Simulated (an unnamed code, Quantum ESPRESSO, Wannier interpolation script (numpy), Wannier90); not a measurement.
# Berry curvature and Hall response of FeGe, part 2 of 3

How large a transverse current does the Berry curvature of FeGe drive, and how does it follow the filling?

Quantum ESPRESSO and Wannier90; PBE, plane waves, spinors with spin–orbit coupling; Wannier interpolation.

So far. Step 2 (Self-consistent run): The run ends ferromagnetic, in the typed pattern.

The database entry behind the starting cell differs from later determinations by our own check (about 0.2 % short), so it need not match the best structure at ambient conditions.

**7. Check of the interpolation**

Level of this step: PBE plane-wave DFT on spinors with spin-orbit coupling, PseudoDojo norm-conserving fully relativistic potentials; Wannier interpolation (Wannier90).

Before any sum the model is held against the path.

The input, w.win:

```
(the same file with)
geninterp = true
```

On the command line:

```bash
$ OMP_NUM_THREADS=1 postw90.x w > geninterp.out
```

Log:

```text
[excerpt: banners, tables of k-points and intermediate centres left out]
                                    SYSTEM
                                    ------
                              Lattice Vectors (Ang)
                    a_1     4.689000   0.000000   0.000000
                    a_2     0.000000   4.689000   0.000000
                    a_3     0.000000   0.000000   4.689000
                   Unit Cell Volume:     103.09573  (Ang^3)
                        Reciprocal-Space Vectors (Ang^-1)
                    b_1     1.339984   0.000000   0.000000
                    b_2     0.000000   1.339984   0.000000
                    b_3     0.000000   0.000000   1.339984
 *----------------------------------------------------------------------------*
 |   Site       Fractional Coordinate          Cartesian Coordinate (Ang)     |
 +----------------------------------------------------------------------------+
 | fe   1   0.13500   0.13500   0.13500   |    0.63301   0.63301   0.63301    |
 | fe   2   0.36500   0.86500   0.63500   |    1.71148   4.05598   2.97751    |
 | fe   3   0.63500   0.36500   0.86500   |    2.97751   1.71148   4.05598    |
 | fe   4   0.86500   0.63500   0.36500   |    4.05598   2.97751   1.71148    |
 | ge   1   0.84200   0.84200   0.84200   |    3.94814   3.94814   3.94814    |
 | ge   2   0.65800   0.15800   0.34200   |    3.08536   0.74086   1.60364    |
 | ge   3   0.34200   0.65800   0.15800   |    1.60364   3.08536   0.74086    |
 | ge   4   0.15800   0.34200   0.65800   |    0.74086   1.60364   3.08536    |
 *----------------------------------------------------------------------------*
 *-------------------------------- POSTW90 -----------------------------------*
 |  Number of Wannier Functions               :               104             |
[... cut ...]
 |  Global interpolation k-points defined     :                 F             |
 *----------------------------------------------------------------------------*
 *----------------------------------------------------------------------------*
 *------------------------Generic Band Interpolation--------------------------*
 |  Compute Properties at given k-points      :                 T             |
 |  Calculate band gradients                  :                 F             |
 |  Write data into a single file             :                 T             |
 *----------------------------------------------------------------------------*
 *---------------------------------- K-MESH ----------------------------------*
 +----------------------------------------------------------------------------+
 |                    Distance to Nearest-Neighbour Shells                    |
 |                    ------------------------------------                    |
 |          Shell             Distance (Ang^-1)          Multiplicity         |
 |          -----             -----------------          ------------         |
 +----------------------------------------------------------------------------+
 | The b-vectors are chosen automatically                                     |
 | The following shells are used:                       1                     |
 +----------------------------------------------------------------------------+
 |                        Shell   # Nearest-Neighbours                        |
 |                        -----   --------------------                        |
 |                          1               6                                 |
 +----------------------------------------------------------------------------+
 | Completeness relation is fully satisfied [Eq. (B1), PRB 56, 12847 (1997)]  |
 +----------------------------------------------------------------------------+
 |                  b_k Vectors (Ang^-1) and Weights (Ang^2)                  |
 |                  ----------------------------------------                  |
 |            No.         b_k(x)      b_k(y)      b_k(z)        w_b           |
 |            ---        --------------------------------     --------        |
 +----------------------------------------------------------------------------+
 |                           b_k Directions (Ang^-1)                          |
 |                           -----------------------                          |
 |            No.           x           y           z                         |
 |            ---        --------------------------------                     |
 +----------------------------------------------------------------------------+
 Reading restart information from file w.chk :
 written on   at 01:54:54 ... done
 *---------------------------------------------------------------------------*
 |                      Generic Band Interpolation routines                  |
 *---------------------------------------------------------------------------*
 |                                All done.                                  |
 *---------------------------------------------------------------------------*
 *===========================================================================*
 *===========================================================================*
 All done: postw90 exiting
[key lines of the parts left out:]
|  Fermi energy (eV)                         :             0.000             |
```

Wannier model against the run's bands. The electronic bands at the labelled points (eV, zero at the Fermi level; # counts the bands kept):

```csv
point,#37,#38,#39,#40,#41,#42,#43,#44
Γ,-0.47,-0.46,0.15,0.17,0.19,0.33,0.33,1.00
halfway,-0.60,-0.17,0.02,0.23,0.33,0.41,0.50,0.78
X,-0.59,-0.59,0.07,0.07,0.34,0.34,0.65,0.65
halfway,-0.51,-0.51,-0.18,-0.18,0.23,0.23,0.50,0.50
M,-0.49,-0.49,-0.29,-0.29,-0.01,-0.01,0.10,0.10
halfway,-0.53,-0.21,-0.12,0.02,0.24,0.34,0.38,0.69
Γ,-0.47,-0.46,0.15,0.17,0.19,0.33,0.33,1.00
halfway,-0.51,-0.25,-0.15,-0.01,0.01,0.03,0.23,0.70
R,-0.23,-0.23,-0.22,-0.22,-0.15,-0.15,-0.12,-0.12
halfway,-0.46,-0.46,-0.18,-0.18,0.12,0.12,0.27,0.27
X,-0.59,-0.59,0.07,0.07,0.34,0.34,0.65,0.65
```

The same for DFT:

```csv
point,#37,#38,#39,#40,#41,#42,#43,#44
Γ,-0.47,-0.46,0.15,0.17,0.19,0.33,0.33,1.00
X,-0.58,-0.58,0.07,0.07,0.36,0.36,0.68,0.68
M,-0.51,-0.51,-0.27,-0.27,0.02,0.02,0.10,0.10
Γ,-0.47,-0.46,0.15,0.17,0.19,0.33,0.33,1.00
R,-0.23,-0.23,-0.23,-0.23,-0.15,-0.15,-0.12,-0.12
X,-0.58,-0.58,0.07,0.07,0.36,0.36,0.68,0.68
```

Read from the output:

* miss along the path near the Fermi energy, r.m.s.: 0.016 eV
* miss along the path near the Fermi energy, largest: 0.15 eV

**8. Hall conductivity by postw90**

postw90 sums the same curvature point by point at zero temperature, here on a coarse mesh as a check of size and sign.

The input, w.win:

```
(the same file with)
berry = true
berry_task = ahc
berry_kmesh = 12 12 12
berry_curv_adpt_kmesh = 3
berry_curv_adpt_kmesh_thresh = 100
fermi_energy_min = 16.7160
fermi_energy_max = 18.7160
fermi_energy_step = 0.1
```

On the command line:

```bash
$ OMP_NUM_THREADS=1 mpirun -n 8 postw90.x w > ahc.out
```

Log:

```text
[excerpt: banners, tables of k-points and intermediate centres left out]
                                    SYSTEM
                                    ------
                              Lattice Vectors (Ang)
                    a_1     4.689000   0.000000   0.000000
                    a_2     0.000000   4.689000   0.000000
                    a_3     0.000000   0.000000   4.689000
                   Unit Cell Volume:     103.09573  (Ang^3)
                        Reciprocal-Space Vectors (Ang^-1)
                    b_1     1.339984   0.000000   0.000000
                    b_2     0.000000   1.339984   0.000000
                    b_3     0.000000   0.000000   1.339984
 *----------------------------------------------------------------------------*
 |   Site       Fractional Coordinate          Cartesian Coordinate (Ang)     |
 +----------------------------------------------------------------------------+
 | fe   1   0.13500   0.13500   0.13500   |    0.63301   0.63301   0.63301    |
 | fe   2   0.36500   0.86500   0.63500   |    1.71148   4.05598   2.97751    |
 | fe   3   0.63500   0.36500   0.86500   |    2.97751   1.71148   4.05598    |
 | fe   4   0.86500   0.63500   0.36500   |    4.05598   2.97751   1.71148    |
 | ge   1   0.84200   0.84200   0.84200   |    3.94814   3.94814   3.94814    |
 | ge   2   0.65800   0.15800   0.34200   |    3.08536   0.74086   1.60364    |
 | ge   3   0.34200   0.65800   0.15800   |    1.60364   3.08536   0.74086    |
 | ge   4   0.15800   0.34200   0.65800   |    0.74086   1.60364   3.08536    |
 *----------------------------------------------------------------------------*
 *-------------------------------- POSTW90 -----------------------------------*
 |  Number of Wannier Functions               :               104             |
[... cut ...]
 ==========     0.6335    -1.2758     6.0788
 Fermi energy (ev):   17.7160
  Points triggering refinement:   14( 0.81%)
 AHC (S/cm)       x          y          z
 ==========     0.5385    -1.2642   -63.4918
 Fermi energy (ev):   17.8160
  Points triggering refinement:   11( 0.64%)
 AHC (S/cm)       x          y          z
 ==========     3.1572    -4.6628   -96.8827
 Fermi energy (ev):   17.9160
  Points triggering refinement:    8( 0.46%)
 AHC (S/cm)       x          y          z
 ==========     0.4463    -3.9940   -73.7272
 Fermi energy (ev):   18.0160
  Points triggering refinement:    2( 0.12%)
 AHC (S/cm)       x          y          z
 ==========     0.9938    -1.2730   -70.7473
 Fermi energy (ev):   18.1160
  Points triggering refinement:    0( 0.00%)
 AHC (S/cm)       x          y          z
 ==========     1.2420    -0.9389  -104.8364
 Fermi energy (ev):   18.2160
  Points triggering refinement:    6( 0.35%)
 AHC (S/cm)       x          y          z
 ==========     0.4989     0.4820   -69.3622
 Fermi energy (ev):   18.3160
  Points triggering refinement:   12( 0.69%)
 AHC (S/cm)       x          y          z
 ==========     0.2745     0.4718  -124.5842
 Fermi energy (ev):   18.4160
  Points triggering refinement:   28( 1.62%)
 AHC (S/cm)       x          y          z
 ==========    -2.5034    -8.4206  -227.2199
 Fermi energy (ev):   18.5160
  Points triggering refinement:   51( 2.95%)
 AHC (S/cm)       x          y          z
 ==========     1.0733     3.1408  -102.8688
 Fermi energy (ev):   18.6160
  Points triggering refinement:   64( 3.70%)
 AHC (S/cm)       x          y          z
 ==========     3.8539     0.4457   -23.2314
 Fermi energy (ev):   18.7160
  Points triggering refinement:   77( 4.46%)
 AHC (S/cm)       x          y          z
 ==========     1.5031     3.4643  -103.0714
 *===========================================================================*
 *===========================================================================*
 All done: postw90 exiting
```

T = 0 K, mesh [12, 12, 12]. Table of anomalous Hall conductivity by shift of the Fermi energy, zero at the Fermi energy typed for the model:

```csv
shift of the Fermi energy (eV),zx (S/cm),xy (S/cm)
-1.000,3.2,-239
-0.900,0.4,-221
-0.800,1,-306
-0.700,0.3,-600
-0.600,1.5,-553
-0.500,1.5,-419
-0.400,0,-204
-0.300,-2.1,-282
-0.200,0.6,-366
-0.100,-1.3,6.1
0.000,-1.3,-63.5
0.100,-4.7,-96.9
0.200,-4,-73.7
0.300,-1.3,-70.7
0.400,-0.9,-105
0.500,0.5,-69.4
0.600,0.5,-125
0.700,-8.4,-227
0.800,3.1,-103
0.900,0.4,-23.2
1.000,3.5,-103
```

The scan is centred on the Fermi energy typed for the model. At zero temperature and on this coarse mesh it is a rough check: at zero shift it gives (0, -1, -64) S/cm, and the dense sum at 300 K, made further on, gives (0, 0, 111). The two lie far apart, so the check confirms nothing.

[end of part 2 of 3]

[Logs and program files are shortened in this print: banners, set-up blocks, solver, clock and traceback lines can be left out without a mark of their own.]

[Logs are printed without paths, hosts, clocks, repeated set-up lines and the standing remarks that a program may print on its own settings, such as how far it seeks lower states.]

[Hosts, paths, dates, database ids (printed as entryN), source tags and the programs' standing remarks are cut or masked in the printed files.]

[Where a cell is said to come from a database of computed structures, the database is the Materials Project.]

[Lattice constants of own cells that a recipe calls measured were typed without a cited source.]

[This study's Quantum ESPRESSO runs used version 7.5.]
